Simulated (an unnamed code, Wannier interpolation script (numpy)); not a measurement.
# MgRh: Hall response at cheaper and tighter settings

Cheaper and tighter settings are run for MgRh. Which results move, and what do they cost?

Main program and level: unnamed code; PBE, plane waves, spinors with spin–orbit coupling; Wannier interpolation.

## (1) Starting point

Symmetry: Pm-3m, No. 221, cubic system. Conventional cell: a = 3.099 Å, b = 3.099 Å, c = 3.099 Å, α = 90.00°, β = 90.00°, γ = 90.00°. Mg has 8 Rh at 2.68 Å nearest. Nearest to Rh lie 8 Mg at 2.68 Å. Farther neighbours are not listed.

The cell is taken from the Crystallography Open Database. 

## (2) Self-consistent run, the unnamed code

A spin Hall current needs spin–orbit coupling here, so the states are spinors from the start. The run fixes the density and the energy scale for the windows of the Wannier step. A path through the zone is solved too, as a test for the model.

Input file input.yaml:

```yaml
crystal:
  lattice:
    - [3.0992, 0.0, 0.0]
    - [0.0, 3.0992, 0.0]
    - [0.0, 0.0, 3.0992]
  atoms:
    - { symbol: Mg, position: [0.0, 0.0, 0.0] }
    - { symbol: Rh, position: [0.5, 0.5, 0.5] }
kpoints:
  mp_grid: { grid: [6, 6, 6] }
  band_path:
    path:
      - [0.0, 0.0, 0.0]
      - [0.0, 0.5, 0.0]
      - [0.5, 0.5, 0.0]
      - [0.0, 0.0, 0.0]
      - [0.5, 0.5, 0.5]
      - [0.0, 0.5, 0.0]
    npoints: 15
scf:
  occupations: { method: fermi_dirac, width: 0.05 }
  n_extra_bands: 17
  max_iter: 120
hamiltonian:
  xc: pbe
magnetization:
  noncollinear: true
  spin_orbit: true
output:
  write_bands: true
  eigenvalues: true
checkpoint:
  write: ck
```

Launch:

```
$ dft run input.yaml --threads 2 --pin off --max-ram 5120MiB --backend cpu --events-out ev --progress --plain --runs-dir out
```

Numbers of over 12 decimals in the logs are rounded to 6 here.

The program printed:

```text
scf.n_extra_bands = 17 over 27 filled bands (N_el = 27.0): the run solves 44 bands
Engine: dft, aarch64-unknown-linux-gnu
Pseudopotentials: kind: paw_fr
Pseudopotential: Mg, paw_fr, valence charge 10, recommended cutoff 420 eV (normal), Mg.paw#standard-fr
Pseudopotential: Rh, paw_fr, valence charge 17, recommended cutoff 420 eV (normal), Rh.paw#standard-fr
Functional definition: PBE
[...]
k-point 0: bands = [... 23 lower, 13.6831, 13.6831, 13.6831, 13.9306, 13.9306, 22.0222, 22.0222, 22.3599, ... 13 higher]
  k-point 1: bands = [... 23 lower, 13.3893, 13.5043, 13.5043, 13.8440, 13.8440, 19.7829, 19.7829, 22.8216, ... 13 higher]
  k-point 2: bands = [... 23 lower, 12.8744, 13.0133, 13.0133, 13.8858, 13.8858, 16.8876, 16.8876, 23.6755, ... 13 higher]
  k-point 19: bands = [... 23 lower, 14.7302, 14.7302, 14.7302, 18.2082, 18.2082, 18.6942, 18.6942, 18.6942, ... 13 higher]
[key lines of the parts left out:]
SCF converged after 7 iterations
Magnetization: |M| = 0.0000 μB,  M = (+0.0000, +0.0000, +0.0000) μB
Free energy (F): -8329.448451 eV
Fermi energy:    13.904744 eV
```

Wall time 8.5 s (2 threads of Arm Neoverse V1, shared host); peak memory 0.41 GiB.

Read from the output:

- Fermi energy: 13.90 eV

The run, held to time reversal, converged; its Fermi energy lies at 13.90 eV on this program's zero.

## (3) Overlaps and projections

The dense sums are done on a tight-binding model made from this coarse mesh. The frozen window covers the Fermi energy, where the model has to be best; the outer window reaches high to give the trial orbitals states to project on.

Trial orbitals: Mg 3s, Mg 3p, Rh 5s, Rh 5p and Rh 4d (26 spinor functions). The windows are counted from the Fermi energy of the run before: outer to 41.1 eV above it, frozen to 2.0 eV.

input.yaml, the sections that differ from step 2:

```yaml
kpoints:
  mp_grid: { grid: [6, 6, 6] }
checkpoint:
  read: ck
output:
  wannier:
    kmesh: [4, 4, 4]
    projections:
      - { species: Mg, l: s, shell: 3 }
      - { species: Mg, l: p, shell: 3 }
      - { species: Rh, l: s, shell: 5 }
      - { species: Rh, l: p, shell: 5 }
      - { species: Rh, l: d, shell: 4 }
    seedname: w
    disentanglement:
      window: [6.79, 55.02]
      frozen_window: [6.79, 15.9]
      conv_tol: 1.0e-07
      mix: 1.0
    minimise: true
    conv_tol: 1.0e-05
    max_iter: 1500
    write_tb: true
# crystal, scf, hamiltonian, magnetization: as in step 2
```

The program printed:

```text
Mg: the file doesn't list 3p, so it is added from the neutral free atom; the dataset's partial waves leave at most 1.8e-2 of an orbital's norm unspanned inside its sphere
Rh: the file doesn't list 5p, so it is added from the neutral free atom; the dataset's partial waves leave at most 1.1e-4 of an orbital's norm unspanned inside its sphere
[...]
Crystal: 2 atoms, lattice volume = 29.768 Å³
[...]
WARN: <dir> 3032 periodic images of 2658 elements of H(R) lie 4.88e-4 to 1.95e-3 Å beyond their element's nearest image, near the 9.77e-4 Å window within which an element is shared among its images; whether they share it moves the interpolated H(k) by 1.1e-1 eV (Frobenius norm, root mean square over the Brillouin zone); at the model's own mesh points H(k) does not change
[key lines of the parts left out:]
SCF converged after 3 iterations
Magnetization: |M| = 0.0000 μB,  M = (+0.0000, +0.0000, +0.0000) μB
Free energy (F): -8329.448451 eV
Fermi energy:    13.904559 eV
```

It took 18 s on 2 threads; peak memory 0.51 GiB.

This step gave:

* gauge-invariant spread: 20.86 Å²
* total spread: 26.55 Å²
* line searches of the spread: 82
* subspace iterations: 40
* mean miss of frozen states between mesh points: 0.01362 eV

The run warns that some states missed the solver's threshold; the test on the path below shows whether that reached the model.

## (4) Berry-phase sums

The spin Berry curvature peaks sharply where spin–orbit coupling splits states near the Fermi energy, so the sum is repeated on finer meshes, and a temperature smooths the occupation step.

A script picks the subspace from the projections, lowers the spread by a short descent, and takes spin and orbital operators from the orthonormalised projections. Pairs of states closer than 0.02 eV are damped in the spin and orbital sums (the key broadening serves the optics alone). Meshes are rounded to multiples of the Wannier mesh, and the results are averaged over the point group, which imposes its zeros and equalities. The tops of the windows are set anew from the energies on the Wannier mesh. 

Input file berry.in:

```
seed = w
model = projections
fermi_energy = 13.90474
temperature = 100
threads = 2
electrons = 11
meshes = 24 24 24  56 56 56  80 80 80
reduce_mesh = true
outer_window = 6.79 52.81
frozen_window = 6.79 15.90
subspace_iterations = 15
spread_steps = 150
start = atomic
broadening = 0.1
bands_file = bands.tsv
path = 0 0 0  0 0.5 0  0.5 0.5 0  0 0 0  0.5 0.5 0.5  0 0.5 0
check_window = 1.5
```

Launch:

```
$ python berry.py berry.in
```

The program printed:

```text
Wannier interpolation of Berry-phase quantities

 bands 78, functions 26, k-points 64 (4 4 4), neighbours 6
 states in the outer window: 50 to 60; frozen: 10 to 14
 subspace: Omega_I = 21.6498 A^2 after 15 iterations; least singular value of the projections 5.11e-02; spread descent 29 steps; share on the trial orbitals 0.9838
 total spread 35.1010 A^2
   n      centre (A)                     spread (A^2)
   1    0.0000    0.0000    0.0000     1.4564
   2    0.0000    0.0000    0.0000     1.4564
   3    0.0000    0.0000    0.0000     1.6289
   4    0.0000    0.0000    0.0000     1.6289
   5    0.0000    0.0000    0.0000     1.6290
   6    0.0000    0.0000    0.0000     1.6290
[...]
sums are averaged over 96 operations of the point group (48 with time reversal)
 Fermi level of the model for 11 electrons at 100 K: 13.9083 eV (+4 meV from the typed one)

 bands on the path within 1.5 eV of the Fermi level: miss against the run's own, r.m.s. 29.3 meV, largest 104 meV (924 levels)
 model ready after 6 s

 anomalous Hall conductivity at the Fermi level (S/cm)
   mesh            T = 0: yz          zx          xy    |  T: yz          zx          xy       seconds   points summed
   24   24   24          0.0         0.0         0.0  |         0.0         0.0         0.0       9.0     13824
   56   56   56          0.0         0.0         0.0  |         0.0         0.0         0.0       5.0      7680
   80   80   80          0.0         0.0         0.0  |         0.0         0.0         0.0      11.6     18304
 mesh 24 24 24: spin Hall z:xy x:yz y:zx     135.3     135.3     135.3; orbital    -692.4    -692.4    -692.4; Nernst   0.000   0.000   0.000
 mesh 56 56 56: spin Hall z:xy x:yz y:zx     118.7     118.7     118.7; orbital    -697.1    -697.1    -697.1; Nernst   0.000   0.000   0.000
 mesh 80 80 80: spin Hall z:xy x:yz y:zx     124.6     124.6     124.6; orbital    -698.6    -698.6    -698.6; Nernst   0.000   0.000   0.000
 largest part removed by the averaging on the shifted mesh 24 24 24 (noise of model and mesh): ahc 0, shc 2, ohc 32

 at the Fermi level, T = 100 K: states below 11.000, density of states 1.345 /eV a cell
[...]
plasma energies xx yy zz (eV):    7.018    7.018    7.018
[...]
spin Hall conductivity ((hbar/e) S/cm); rows current, columns field
   x         0.0        0.0        0.0
             0.0        0.0      124.6
             0.0     -124.6        0.0
   y         0.0        0.0     -124.6
             0.0        0.0        0.0
           124.6        0.0        0.0
   z         0.0      124.6        0.0
          -124.6        0.0        0.0
             0.0        0.0        0.0
 orbital (atom-centred) Hall conductivity ((hbar/e) S/cm); rows current, columns field
   x         0.0        0.0        0.0
             0.0        0.0     -698.6
             0.0      698.6        0.0
   y         0.0        0.0      698.6
             0.0        0.0        0.0
          -698.6        0.0        0.0
   z         0.0     -698.6        0.0
           698.6        0.0        0.0
             0.0        0.0        0.0
[...]
done after 32 s
```

The job ended after 32 s (2 threads; peak memory 0.24 GiB).

The model follows the run's bands within 1.5 eV of the Fermi energy to 29 meV r.m.s. and 104 meV at worst, inside the 50 and 400 meV that were set as limits.

On the meshes from coarse to fine the spin Hall component z:xy at 100 K reads 135, 119 and 125 (hbar/e) S/cm. The last step changes it by about 5 %.

T = 100 K, mesh [80, 80, 80]. Spin Hall conductivity, z:xy = x:yz = y:zx against shift of the Fermi energy, zero at the neutral filling:

shift of the Fermi energy (eV), spin Hall conductivity, z:xy = x:yz = y:zx ((hbar/e) S/cm) and a bar from the least value:
```
    -1.50       -459 
    -1.35       -342 ###
    -1.20        -72 ########
    -1.05        652 ########################
    -0.95        926 ##############################
    -0.80        708 #########################
    -0.65        272 ################
    -0.50        336 #################
    -0.35        382 ##################
    -0.20        219 ###############
    -0.05        136 #############
     0.00        125 #############
     0.05        116 ############
     0.20         96 ############
     0.35         77 ############
     0.50         51 ###########
     0.65         30 ###########
     0.80         42 ###########
     0.95         25 ##########
     1.05         19 ##########
     1.20          5 ##########
     1.35         -4 ##########
     1.50        -11 ##########
```

## (5) The state with spin–orbit coupling, the unnamed code

The chain is run anew with the self-consistent mesh, the Wannier mesh and the top of the frozen window raised together, so their effects aren't told apart.

input.yaml, the sections that differ from step 3:

```yaml
kpoints:
  mp_grid: { grid: [7, 7, 7] }
  band_path:
    path:
      - [0.0, 0.0, 0.0]
      - [0.0, 0.5, 0.0]
      - [0.5, 0.5, 0.0]
      - [0.0, 0.0, 0.0]
      - [0.5, 0.5, 0.5]
      - [0.0, 0.5, 0.0]
    npoints: 15
output:
  write_bands: true
  eigenvalues: true
checkpoint:
  write: ck
# crystal, scf, hamiltonian, magnetization: as in step 3
```

Launch:

```
$ dft run input.yaml --threads 2 --pin off --max-ram 5120MiB --backend cpu --events-out ev --progress --plain --runs-dir out
```

The program printed:

```text
[...]
Crystal: 2 atoms, lattice volume = 29.768 Å³
Basis set: ecut = 420 eV, 587 PW (Γ)
Bands: 44, of which v1, the nominal top of the filled ones, is band 27 counted from 1 (26 counted from 0)
Symmetry: 48 space group operations + 48 with time reversal
[...]
k-points: 20 of 343
Projection manifold: j_resolved (fully-relativistic pseudo-atomic orbitals)
[...]
k-point 0: bands = [... 23 lower, 13.6164, 13.6164, 13.6164, 13.8642, 13.8642, 22.0247, 22.0247, 22.3634, ... 13 higher]
  k-point 1: bands = [... 23 lower, 13.3945, 13.4973, 13.4973, 13.7824, 13.7824, 20.2389, 20.2389, 22.6526, ... 13 higher]
  k-point 2: bands = [... 23 lower, 12.9497, 13.0847, 13.0847, 13.8019, 13.8019, 17.5776, 17.5776, 23.9048, ... 13 higher]
  k-point 19: bands = [... 23 lower, 14.2672, 14.3088, 14.3088, 17.0279, 17.0279, 18.6735, 18.6735, 18.9095, ... 13 higher]
[key lines of the parts left out:]
SCF converged after 8 iterations
Magnetization: |M| = 0.0000 μB,  M = (+0.0000, +0.0000, +0.0000) μB
Free energy (F): -8329.397033 eV
Fermi energy:    14.058400 eV
```

Elapsed: 8.4 s, on 2 threads; peak memory 0.4 GiB; 16 s of CPU time.

Numbers from this step:

```
Fermi energy : 14.06 eV
```

The run, held to time reversal, converged; its Fermi energy lies at 14.06 eV on this program's zero.

Against the run before, the free energy moves by 26 meV an atom.

## (6) Wannier functions

The Wannier step is made anew for this run.

Trial orbitals: Mg 3s, Mg 3p, Rh 5s, Rh 5p and Rh 4d (26 spinor functions). The windows are counted from the Fermi energy of the run before: outer to 41.1 eV above it, frozen to 3.0 eV.

input.yaml, the sections that differ from step 5:

```yaml
kpoints:
  mp_grid: { grid: [7, 7, 7] }
checkpoint:
  read: ck
output:
  wannier:
    kmesh: [5, 5, 5]
    projections:
      - { species: Mg, l: s, shell: 3 }
      - { species: Mg, l: p, shell: 3 }
      - { species: Rh, l: s, shell: 5 }
      - { species: Rh, l: p, shell: 5 }
      - { species: Rh, l: d, shell: 4 }
    seedname: w
    disentanglement: { window: [6.79, 55.17], frozen_window: [6.79, 17.06] }
# crystal, scf, hamiltonian, magnetization: as in step 5
```

The program printed:

```text
[...]
Crystal: 2 atoms, lattice volume = 29.768 Å³
Basis set: ecut = 420 eV, 587 PW (Γ)
Bands: 44, of which v1, the nominal top of the filled ones, is band 27 counted from 1 (26 counted from 0)
Symmetry: 48 space group operations + 48 with time reversal
[...]
k-points: 20 of 343
Projection manifold: j_resolved (fully-relativistic pseudo-atomic orbitals)
[...]
k-point 0: bands = [... 23 lower, 13.6165, 13.6165, 13.6165, 13.8643, 13.8643, 22.0247, 22.0247, 22.3634, ... 13 higher]
  k-point 1: bands = [... 23 lower, 13.3946, 13.4973, 13.4973, 13.7825, 13.7825, 20.2389, 20.2389, 22.6526, ... 13 higher]
  k-point 2: bands = [... 23 lower, 12.9498, 13.0848, 13.0848, 13.8019, 13.8019, 17.5776, 17.5776, 23.9048, ... 13 higher]
  k-point 19: bands = [... 23 lower, 14.2673, 14.3089, 14.3089, 17.0279, 17.0279, 18.6735, 18.6735, 18.9096, ... 13 higher]
[key lines of the parts left out:]
SCF converged after 3 iterations
Magnetization: |M| = 0.0000 μB,  M = (+0.0000, +0.0000, +0.0000) μB
Free energy (F): -8329.397034 eV
Fermi energy:    14.058448 eV
```

It took 18 s on 2 threads; peak memory 0.69 GiB.

The run warns that some states missed the solver's threshold; the test on the path below shows whether that reached the model.

The run wrote the overlaps, projections and energies for the next step.

## (7) Interpolation on dense meshes

The script again builds its own model from the overlaps and sums it.

Input file berry.in:

```
seed = w
model = projections
fermi_energy = 14.05840
temperature = 100
threads = 2
electrons = 11
meshes = 25 25 25  55 55 55  80 80 80
reduce_mesh = true
outer_window = 6.79 54.61
frozen_window = 6.79 17.06
subspace_iterations = 15
spread_steps = 150
start = atomic
broadening = 0.1
bands_file = bands.tsv
path = 0 0 0  0 0.5 0  0.5 0.5 0  0 0 0  0.5 0.5 0.5  0 0.5 0
check_window = 1.5
```

Launch:

```
$ python berry.py berry.in
```

The program printed:

```text
Wannier interpolation of Berry-phase quantities

 bands 78, functions 26, k-points 125 (5 5 5), neighbours 6
 states in the outer window: 54 to 60; frozen: 12 to 14
 subspace: Omega_I = 21.9383 A^2 after 15 iterations; least singular value of the projections 4.71e-02; spread descent 47 steps; share on the trial orbitals 0.9850
 total spread 35.9767 A^2
   n      centre (A)                     spread (A^2)
   1    0.0000    0.0000    0.0000     1.5108
   2    0.0000    0.0000    0.0000     1.5108
   3    0.0000    0.0000    0.0000     1.6541
   4    0.0000    0.0000    0.0000     1.6541
   5    0.0000    0.0000    0.0000     1.6542
   6    0.0000    0.0000    0.0000     1.6542
[...]
sums are averaged over 96 operations of the point group (48 with time reversal)
 Fermi level of the model for 11 electrons at 100 K: 13.8976 eV (-161 meV from the typed one)

 bands on the path within 1.5 eV of the Fermi level: miss against the run's own, r.m.s. 16.0 meV, largest 88 meV (924 levels)
 model ready after 10 s

 anomalous Hall conductivity at the Fermi level (S/cm)
   mesh            T = 0: yz          zx          xy    |  T: yz          zx          xy       seconds   points summed
   25   25   25          0.0         0.0         0.0  |         0.0         0.0         0.0      10.4     15625
   55   55   55          0.0         0.0         0.0  |         0.0         0.0         0.0       4.8      7000
   80   80   80          0.0         0.0         0.0  |         0.0         0.0         0.0      13.9     20625
 mesh 25 25 25: spin Hall z:xy x:yz y:zx     128.4     128.4     128.4; orbital    -799.1    -799.1    -799.1; Nernst   0.000   0.000   0.000
 mesh 55 55 55: spin Hall z:xy x:yz y:zx     128.8     128.8     128.8; orbital    -814.3    -814.3    -814.3; Nernst   0.000   0.000   0.000
 mesh 80 80 80: spin Hall z:xy x:yz y:zx     128.2     128.2     128.2; orbital    -818.7    -818.7    -818.7; Nernst   0.000   0.000   0.000
 largest part removed by the averaging on the shifted mesh 25 25 25 (noise of model and mesh): ahc 0, shc 5, ohc 93

 at the Fermi level, T = 100 K: states below 11.001, density of states 0.952 /eV a cell
[...]
plasma energies xx yy zz (eV):    6.914    6.914    6.914
[...]
spin Hall conductivity ((hbar/e) S/cm); rows current, columns field
   x         0.0        0.0        0.0
             0.0        0.0      128.2
             0.0     -128.2        0.0
   y         0.0        0.0     -128.2
             0.0        0.0        0.0
           128.2        0.0        0.0
   z         0.0      128.2        0.0
          -128.2        0.0        0.0
             0.0        0.0        0.0
 orbital (atom-centred) Hall conductivity ((hbar/e) S/cm); rows current, columns field
   x         0.0        0.0        0.0
             0.0        0.0     -818.7
             0.0      818.7        0.0
   y         0.0        0.0      818.7
             0.0        0.0        0.0
          -818.7        0.0        0.0
   z         0.0     -818.7        0.0
           818.7        0.0        0.0
             0.0        0.0        0.0
[...]
done after 39 s
```

It took 40 s on 2 threads; peak memory 0.41 GiB.

Counting electrons on the dense mesh moves the Fermi energy by -161 meV from the typed one; the mesh and smearing of the self-consistent run and the miss of the model all enter. All sums of the script use the moved value.

The model follows the run's bands within 1.5 eV of the Fermi energy to 16 meV r.m.s. and 88 meV at worst, inside the 50 and 400 meV that were set as limits.

On the meshes from coarse to fine the spin Hall component z:xy at 100 K reads 128, 129 and 128 (hbar/e) S/cm. The last step changes it by under 1 %, so at the Fermi energy the sum has settled for this model.

## (8) The state with spin–orbit coupling, the unnamed code

The chain is run anew with the self-consistent mesh, the Wannier mesh and the top of the frozen window raised together, so their effects aren't told apart.

input.yaml, the sections that differ from step 6:

```yaml
kpoints:
  mp_grid: { grid: [9, 9, 9] }
  band_path:
    path:
      - [0.0, 0.0, 0.0]
      - [0.0, 0.5, 0.0]
      - [0.5, 0.5, 0.0]
      - [0.0, 0.0, 0.0]
      - [0.5, 0.5, 0.5]
      - [0.0, 0.5, 0.0]
    npoints: 15
output:
  write_bands: true
  eigenvalues: true
checkpoint:
  write: ck
# crystal, scf, hamiltonian, magnetization: as in step 6
```

Launch:

```
$ dft run input.yaml --threads 2 --pin off --max-ram 5120MiB --backend cpu --events-out ev --progress --plain --runs-dir out
```

The program printed:

```text
[...]
Crystal: 2 atoms, lattice volume = 29.768 Å³
Basis set: ecut = 420 eV, 587 PW (Γ)
Bands: 44, of which v1, the nominal top of the filled ones, is band 27 counted from 1 (26 counted from 0)
Symmetry: 48 space group operations + 48 with time reversal
[...]
k-points: 35 of 729
Projection manifold: j_resolved (fully-relativistic pseudo-atomic orbitals)
[...]
k-point 0: bands = [... 23 lower, 13.6386, 13.6386, 13.6386, 13.8863, 13.8863, 22.0239, 22.0239, 22.3623, ... 13 higher]
  k-point 1: bands = [... 23 lower, 13.4981, 13.5773, 13.5773, 13.8202, 13.8202, 20.8495, 20.8495, 22.4615, ... 13 higher]
  k-point 2: bands = [... 23 lower, 13.1710, 13.2999, 13.2999, 13.8050, 13.8050, 18.7080, 18.7080, 23.2891, ... 13 higher]
  k-point 34: bands = [... 23 lower, 14.4310, 14.4588, 14.4588, 17.5041, 17.5041, 18.5873, 18.5873, 18.8335, ... 13 higher]
[key lines of the parts left out:]
SCF converged after 7 iterations
Magnetization: |M| = 0.0000 μB,  M = (+0.0000, +0.0000, +0.0000) μB
Free energy (F): -8329.418082 eV
Fermi energy:    13.907035 eV
```

Wall time 9.9 s (2 threads); peak memory 0.44 GiB.

This step gave:

- Fermi energy: 13.91 eV

The run, held to time reversal, converged; its Fermi energy lies at 13.91 eV on this program's zero.

Against the run before, the free energy moves by -11 meV an atom.

(Part 1 of 2 ends here.)

[Logs and program files are shortened in this print: banners, set-up blocks, solver, clock and traceback lines can be left out without a mark of their own.]

[Logs are printed without paths, hosts, clocks, repeated set-up lines and the standing remarks that a program may print on its own settings, such as how far it seeks lower states.]

[Hosts, paths, dates, database ids (printed as entryN), source tags and the programs' standing remarks are cut or masked in the printed files.]

[Where a cell is said to come from a database of computed structures, the database is the Materials Project.]

[Lattice constants of own cells that a recipe calls measured were typed without a cited source.]
